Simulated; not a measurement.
# A convergence test on Mg2Si (Fm-3m): k mesh of the density

Wanted: the cheapest k mesh of the density that holds the PBE gap of Mg2Si (Fm-3m).

Program: an electronic-structure code. Level of theory: DFT, PBE, plane waves, PAW; PAW set soft_1. Results are calculated unless marked as measured.

## Step 1: Starting point

The structure is cubic, space group Fm-3m (No. 225). Conventional cell: a = 6.350 Å, b = 6.350 Å, c = 6.350 Å, α = 90.00°, β = 90.00°, γ = 90.00°. Nearest to Mg lie 4 Si at 2.75 Å. Nearest to Si lie 8 Mg at 2.75 Å. Farther neighbours are not listed.

The cell and positions come from the Crystallography Open Database and are kept as given unless a step says otherwise.

## Step 2: k mesh of the density: 2×2×2

input.yaml

```yaml
crystal:
  lattice:
    - [0.0, 3.175, 3.175]
    - [3.175, 0.0, 3.175]
    - [3.175, 3.175, 0.0]
  atoms:
    - { symbol: Mg, position: [0.25, 0.25, 0.25] }
    - { symbol: Mg, position: [0.75, 0.75, 0.75] }
    - { symbol: Si, position: [0.0, 0.0, 0.0] }
kpoints:
  mp_grid: { grid: [2, 2, 2] }
  band_path:
    path:
      - [0.0, 0.0, 0.0]
      - [0.5, 0.0, 0.5]
      - [0.625, 0.25, 0.625]
      - [0.375, 0.375, 0.75]
      - [0.5, 0.5, 0.5]
      - [0.5, 0.25, 0.75]
    npoints: 1
hamiltonian:
  xc: pbe
  pseudopotentials: { kind: paw, paw: { folder: soft_1 } }
scf:
  occupations: { method: fixed }
  n_extra_bands: 5
output:
  eigenvalues: true
```

Command:

```bash
$ dft run input.yaml --threads 3 --pin off --max-ram 92160MiB --backend cuda --events-out ev --progress --plain --runs-dir out --devices 1 --max-vram 13GiB
```

Numbers of over 12 decimals in the logs are rounded to 6 here.

Output:

```text
scf.n_extra_bands = 5 over 12 filled bands (N_el = 24.0): the run solves 17 bands
GPUs: using 1 of 1 available (devices: 1).
Engine: dft, x86_64-unknown-linux-gnu
Pseudopotentials: kind: paw
Pseudopotential: Mg, paw, valence charge 10, recommended cutoff 420 eV (normal), soft_1/Mg.paw
Pseudopotential: Si, paw, valence charge 4, recommended cutoff 420 eV (normal), soft_1/Si.paw
Functional definition: PBE
  parameter kappa = 0.804
  parameter beta = 0.066725
  exchange = pbe_x(kappa = kappa, mu = beta*pi^2/3)
  correlation = pbe_c(beta = beta)
device memory: the entry about to start is reckoned to put 1.5 GiB on a device that reports 47.2 GiB free (of which the cap on the GPU budget leaves the run 13.0 GiB)
GPU FFT provider: cuFFT
GPU libraries: cuBLAS 13.8.2, cuFFT 12.4.0, cuSOLVER 12.3.4
Crystal: 3 atoms, lattice volume = 64.012 Å³
Basis set: ecut = 420 eV, 1243 PW (Γ)
Bands: 17, of which v1, the nominal top of the filled ones, is band 12 counted from 1 (11 counted from 0)
Symmetry: 48 space group operations
Space group: Fm-3m (ITA 225), of the structure as read, at distance tolerance 4.0e-5 Å
k-points: 3 of 8
Non-local potential: Mg, projectors of the file, l = 0: 3, l = 1: 2, l = 2: 1
Non-local potential: Si, projectors of the file, l = 0: 2, l = 1: 2, l = 2: 1
PAW form: soft (Blöchl's): semilocal exchange-correlation on the pseudo side does not see the compensation charge
PAW one-centre angular grid: Mg, 110 points (default); XC on 64 Gauss nodes
PAW one-centre angular grid: Si, 110 points (default); XC on 64 Gauss nodes
Initial density: superposition of atomic densities (chi_scale 0.1, normalization cell, long waves kept (reshape's long-wave potential 0.00 eV rms))
Initial wavefunctions: pseudopotential atomic-orbital guess
GPU buffer pool allocated for 32768 grid points (all kernels)
GPU transforms: local potential and band sums: pruned to the plane-wave sphere, on 30×30×30
Functional: x = pbe(κ = 0.804, μ = 0.219515), c = pbe(β = 0.066725)
SCF iter   1: F=—  HF=-4482.493805 eV  |F-HF|=—  |Δ(HF+E_count)|=         —  Δρ=3.99e-2  dr2=2.34e0  ethr=3.10e-3  ⟨swp⟩=4.3  Hψ=233  notcnv=0  defer=6
preconditioner: auto → none  [insulator: Δε(μ)=0.754 eV  Ē_g=7.948 eV  n_scr=14 (ndim 8)  ℏωp=13.1 eV  f_vac=0.000  ε∞_Penn≈3.7]
SCF iter   2: F=—  HF=-4481.824966 eV  |F-HF|=—  |Δ(HF+E_count)|=   6.69e-1  Δρ=1.44e-2  dr2=1.18e-1  ethr=3.10e-3  ⟨swp⟩=3.0  Hψ=103  notcnv=0  defer=6
SCF iter   3: F=—  HF=-4481.837457 eV  |F-HF|=—  |Δ(HF+E_count)|=   1.25e-2  Δρ=6.38e-3  dr2=2.47e-2  ethr=4.92e-4  ⟨swp⟩=2.0  Hψ=57  notcnv=0  defer=6
SCF iter   4: F=—  HF=-4481.844377 eV  |F-HF|=—  |Δ(HF+E_count)|=   6.92e-3  Δρ=2.60e-4  dr2=4.76e-5  ethr=1.03e-4  ⟨swp⟩=2.0  Hψ=69  notcnv=0  defer=6
SCF iter   5: F=—  HF=-4481.844381 eV  |F-HF|=—  |Δ(HF+E_count)|=   4.19e-6  Δρ=6.96e-5  dr2=1.78e-6  ethr=1.98e-7  ⟨swp⟩=3.0  Hψ=83  notcnv=0  defer=6
SCF iter   6: F=-4481.844385 eV  HF=-4481.844385 eV  |F-HF|=5.09e-8  |Δ(HF+E_count)|=   3.97e-6  Δρ=7.97e-6  dr2=8.16e-8  ethr=4.17e-10  ⟨swp⟩=8.7  Hψ=242  notcnv=0
SCF 1 converged in 6 iterations: F = -4481.844385 eV  dr2 = 8.16e-8
[...]
device memory: the entry about to start is reckoned to put 0.9 GiB on a device that reports 47.1 GiB free (of which the cap on the GPU budget leaves the run 13.0 GiB)
NSCF: frozen V_eff on 6 k-points
SCF converged after 6 iterations
Free energy (F): -4481.844385 eV
Harris-Foulkes:  -4481.844385 eV  (|F-HF|=5.09e-8)
Internal energy: -4481.844385 eV  (E = F + TS)
E sigma→0 (E₀):  -4481.844385 eV
Fermi energy:    6.174040 eV
--- Per-component energies (eV) ---
  E_band       = -704.772860
  E_kinetic    = 183.244695
  E_local      = -3581.522170  (includes V_loc(G=0)·N_el)
  E_nonlocal   = 411.878129
  E_hartree    = 1243.670210
  E_xc         = -109.178842
  E_vxc        = -115.880497  (∫ρ·V_xc dr)
  E_paw        = -1114.473754  (= ΣΔE_a)
  E_vpaw       = -89.829429  (= ΣTr[D̂ρ^β])
  E_aug_tail   = -0.000263  (compensation charges beyond the density's cutoff)
  E_ewald      = -1515.462388
  E_smearing   = -0.000000  (= −TS)
  E_closure    = 0.000000  (closes the sum)
  Σ components = -4481.844385   (vs F -4481.844385, Δ=0.00e0)
--- Band table (eV) ---
  k-point 0: bands = [... 8 lower, -2.9979, 6.1740, 6.1740, 6.1740, 8.0434, 8.5061, 8.5061, 8.5061, ... 1 higher]
  k-point 1: bands = [... 8 lower, -1.4855, 1.2324, 5.4319, 5.4319, 7.2813, 8.4789, 8.4789, 10.9619, ... 1 higher]
  k-point 2: bands = [... 8 lower, -0.8814, 1.5635, 4.1266, 4.1266, 6.1662, 6.3205, 13.9876, 13.9876, ... 1 higher]
```

Elapsed: 6.6 s, on 1 × NVIDIA H100 80GB HBM3 (shared by 6 runs) with 3 threads of AMD EPYC 7R13 (Zen 3), shared host; peak memory 0.84 GiB.

In the SCF lines HF is the Harris–Foulkes energy and dr2 the Hartree energy of the density residual, in eV; the loop may stop once dr2 is under the threshold and the program's other checks hold. Hψ counts applications of the Hamiltonian.

This step gave:

- gap: -0.007881 eV
- valence top at: Γ
- conduction bottom at: X
- least direct gap: 1.849 eV

At this level the bands touch or overlap.

## Step 3: k mesh of the density: 4×4×4

input.yaml: that of step 2 with these lines changed.

```diff
@@ -10,3 +10,3 @@
 kpoints:
-  mp_grid: { grid: [2, 2, 2] }
+  mp_grid: { grid: [4, 4, 4] }
   band_path:
```

Output:

```text
[...]
GPUs: using 1 of 1 available (devices: 1).
[...]
GPU FFT provider: cuFFT
GPU libraries: cuBLAS 13.8.2, cuFFT 12.4.0, cuSOLVER 12.3.4
Crystal: 3 atoms, lattice volume = 64.012 Å³
Basis set: ecut = 420 eV, 1243 PW (Γ)
Bands: 17, of which v1, the nominal top of the filled ones, is band 12 counted from 1 (11 counted from 0)
[... 1 set-up line as in the run before ...]
[...]
k-points: 8 of 64
[...]
--- Band table (eV; the first three rows and the last of 8) ---
  k-point 0: bands = [... 8 lower, -3.2172, 5.9029, 5.9029, 5.9029, 7.7768, 8.4412, 8.4412, 8.4412, ... 1 higher]
  k-point 1: bands = [... 8 lower, -2.6729, 3.1041, 5.4687, 5.4687, 7.5435, 8.8918, 8.8918, 10.7283, ... 1 higher]
  k-point 2: bands = [... 8 lower, -1.7750, 1.1233, 5.1978, 5.1978, 7.1446, 8.4238, 8.4238, 10.8767, ... 1 higher]
  k-point 7: bands = [... 8 lower, -1.1608, 2.2850, 2.2850, 3.2297, 8.5549, 9.4445, 9.4445, 9.7782, ... 1 higher]
[key lines of the parts left out:]
SCF converged after 6 iterations
Free energy (F): -4483.732610 eV
Fermi energy:    5.902945 eV
```

Elapsed: 4.7 s, on 1 × NVIDIA H100 80GB HBM3 (shared by 6 runs) with 3 threads; peak memory 0.84 GiB.

This step gave:

- gap: 0.1733 eV
- valence top at: Γ
- conduction bottom at: X
- least direct gap: 1.874 eV

The gap is 0.173 eV, +0.181 eV from the run before at this level.

## Step 4: k mesh of the density: 6×6×6 (the default)

input.yaml, the sections that differ from step 3:

```yaml
kpoints:
  mp_grid: { grid: [6, 6, 6] }
  band_path:
    path:
      - [[0.0, 0.0, 0.0], [0.5, 0.0, 0.5], [0.625, 0.25, 0.625]]
      - [[0.375, 0.375, 0.75], [0.0, 0.0, 0.0], [0.5, 0.5, 0.5], [0.5, 0.25, 0.75], [0.5, 0.0, 0.5]]
    npoints: 10
scf:
  occupations: { method: fermi_dirac, width: 0.02 }
  n_extra_bands: 5
output:
  eigenvalues: true
  write_density: true
  write_potential: true
  elf: true
  volumetric_format: npy
# crystal, hamiltonian: as in step 3
```

Output:

```text
[...]
GPUs: using 1 of 1 available (devices: 1).
[...]
GPU FFT provider: cuFFT
GPU libraries: cuBLAS 13.8.2, cuFFT 12.4.0, cuSOLVER 12.3.4
Crystal: 3 atoms, lattice volume = 64.012 Å³
Basis set: ecut = 420 eV, 1243 PW (Γ)
Bands: 17, of which v1, the nominal top of the filled ones, is band 12 counted from 1 (11 counted from 0)
[... 1 set-up line as in the run before ...]
[...]
k-points: 16 of 216
[...]
--- Band table (eV; the first three rows and the last of 16) ---
  k-point 0: bands = [... 8 lower, -3.2502, 5.8619, 5.8619, 5.8619, 7.7399, 8.4323, 8.4323, 8.4323, ... 1 higher]
  k-point 1: bands = [... 8 lower, -3.0021, 4.1608, 5.6158, 5.6158, 7.7901, 8.8351, 8.8351, 9.6811, ... 1 higher]
  k-point 2: bands = [... 8 lower, -2.3408, 2.1166, 5.2850, 5.2850, 7.3073, 8.6802, 8.6802, 11.0708, ... 1 higher]
  k-point 15: bands = [... 8 lower, -1.2236, 1.8084, 2.8741, 3.3472, 7.6013, 7.9928, 10.9007, 11.0266, ... 1 higher]
[key lines of the parts left out:]
SCF converged after 6 iterations
Free energy (F): -4483.872008 eV
Fermi energy:    5.963953 eV
```

It took 7 s on 1 × NVIDIA H100 80GB HBM3 (shared by 6 runs) with 3 threads; peak memory 0.87 GiB.

This step gave:

```
gap                  : 0.2040 eV
valence top at       : Γ
conduction bottom at : X
least direct gap     : 1.878 eV
```

The gap is 0.204 eV, +0.031 eV from the run before at this level.

## Step 5: k mesh of the density: 10×10×10

input.yaml, the sections that differ from step 4:

```yaml
kpoints:
  mp_grid: { grid: [10, 10, 10] }
  band_path:
    path:
      - [0.0, 0.0, 0.0]
      - [0.5, 0.0, 0.5]
      - [0.625, 0.25, 0.625]
      - [0.375, 0.375, 0.75]
      - [0.5, 0.5, 0.5]
      - [0.5, 0.25, 0.75]
    npoints: 1
scf:
  occupations: { method: fixed }
  n_extra_bands: 5
output:
  eigenvalues: true
# crystal, hamiltonian: as in step 4
```

Output:

```text
[...]
GPUs: using 1 of 1 available (devices: 1).
[...]
GPU FFT provider: cuFFT
GPU libraries: cuBLAS 13.8.2, cuFFT 12.4.0, cuSOLVER 12.3.4
Crystal: 3 atoms, lattice volume = 64.012 Å³
Basis set: ecut = 420 eV, 1243 PW (Γ)
Bands: 17, of which v1, the nominal top of the filled ones, is band 12 counted from 1 (11 counted from 0)
[... 1 set-up line as in the run before ...]
[...]
k-points: 47 of 1000
[...]
--- Band table (eV; the first three rows and the last of 47) ---
  k-point 0: bands = [... 8 lower, -3.2583, 5.8519, 5.8519, 5.8519, 7.7310, 8.4301, 8.4301, 8.4301, ... 1 higher]
  k-point 1: bands = [... 8 lower, -3.1679, 5.0280, 5.7479, 5.7479, 7.9473, 8.6183, 8.6183, 8.8640, ... 1 higher]
  k-point 2: bands = [... 8 lower, -2.9049, 3.7115, 5.5310, 5.5310, 7.6781, 8.8938, 8.8938, 10.0994, ... 1 higher]
  k-point 46: bands = [... 8 lower, -1.2285, 1.9671, 2.6116, 3.2559, 8.0695, 8.5400, 10.2921, 10.3674, ... 1 higher]
[key lines of the parts left out:]
SCF converged after 6 iterations
Free energy (F): -4483.893158 eV
Fermi energy:    5.851860 eV
```

The job ended after 11 s (1 × NVIDIA H100 80GB HBM3 (shared by 6 runs) with 3 threads; peak memory 0.85 GiB; 6.3 s of CPU time).

Numbers from this step:

```yaml
gap: 0.2118 eV
valence_top_at: Γ
conduction_bottom_at: X
least_direct_gap: 1.879 eV
```

The gap is 0.212 eV, +0.008 eV from the run before at this level.

## Step 6: The series

Differences are against the last row; a negative gap means that bands overlap, and a run with a band path holds that path's time. Times are wall times on 1 × NVIDIA H100 80GB HBM3 (shared by 6 runs) with 3 threads of AMD EPYC 7R13 (Zen 3), shared host, good to a factor of about two.

```tsv
k mesh of the density	gap (eV)	direct gap (eV)	gap error (eV)	energy error (meV/atom)	irreducible k	time
2×2×2	-0.008	1.849	−0.220	+682.9	3	6.6 s
4×4×4	0.173	1.874	−0.038	+53.5	8	4.7 s
6×6×6	0.204	1.878	−0.008	+7.1	16	7 s
10×10×10	0.212	1.879	+0.000	+0.0	47	11 s
```

## Step 7: What came out

```json
{"2×2×2": "-0.008 eV", "4×4×4": "0.173 eV", "6×6×6": "0.204 eV", "10×10×10": "0.212 eV"}
```

In words: The gap holds to 0.02 eV from 6×6×6 on. At 2×2×2 the gap is off by −0.220 eV and the energy by +683 meV/atom. The gap is read over the mesh and added points near the edges, so meshes differ mainly through the density and, for a hybrid, the exchange operator.

[Paths, hosts, dates, memory and timing lines, banners, echoed tables and standing remarks are left out of the program output.]

[Logs are printed without paths, hosts, clocks, repeated set-up lines and the standing remarks that a program may print on its own settings, such as how far it seeks lower states.]

[Runs of the session that timed out or met a known fault of the program may be left out.]

[Cells called generated may have been cut or substituted from an entry of the Crystallography Open Database or the Materials Project.]

[Hosts, paths, dates, database ids (printed as entryN), source tags and the programs' standing remarks are cut or masked in the printed files.]
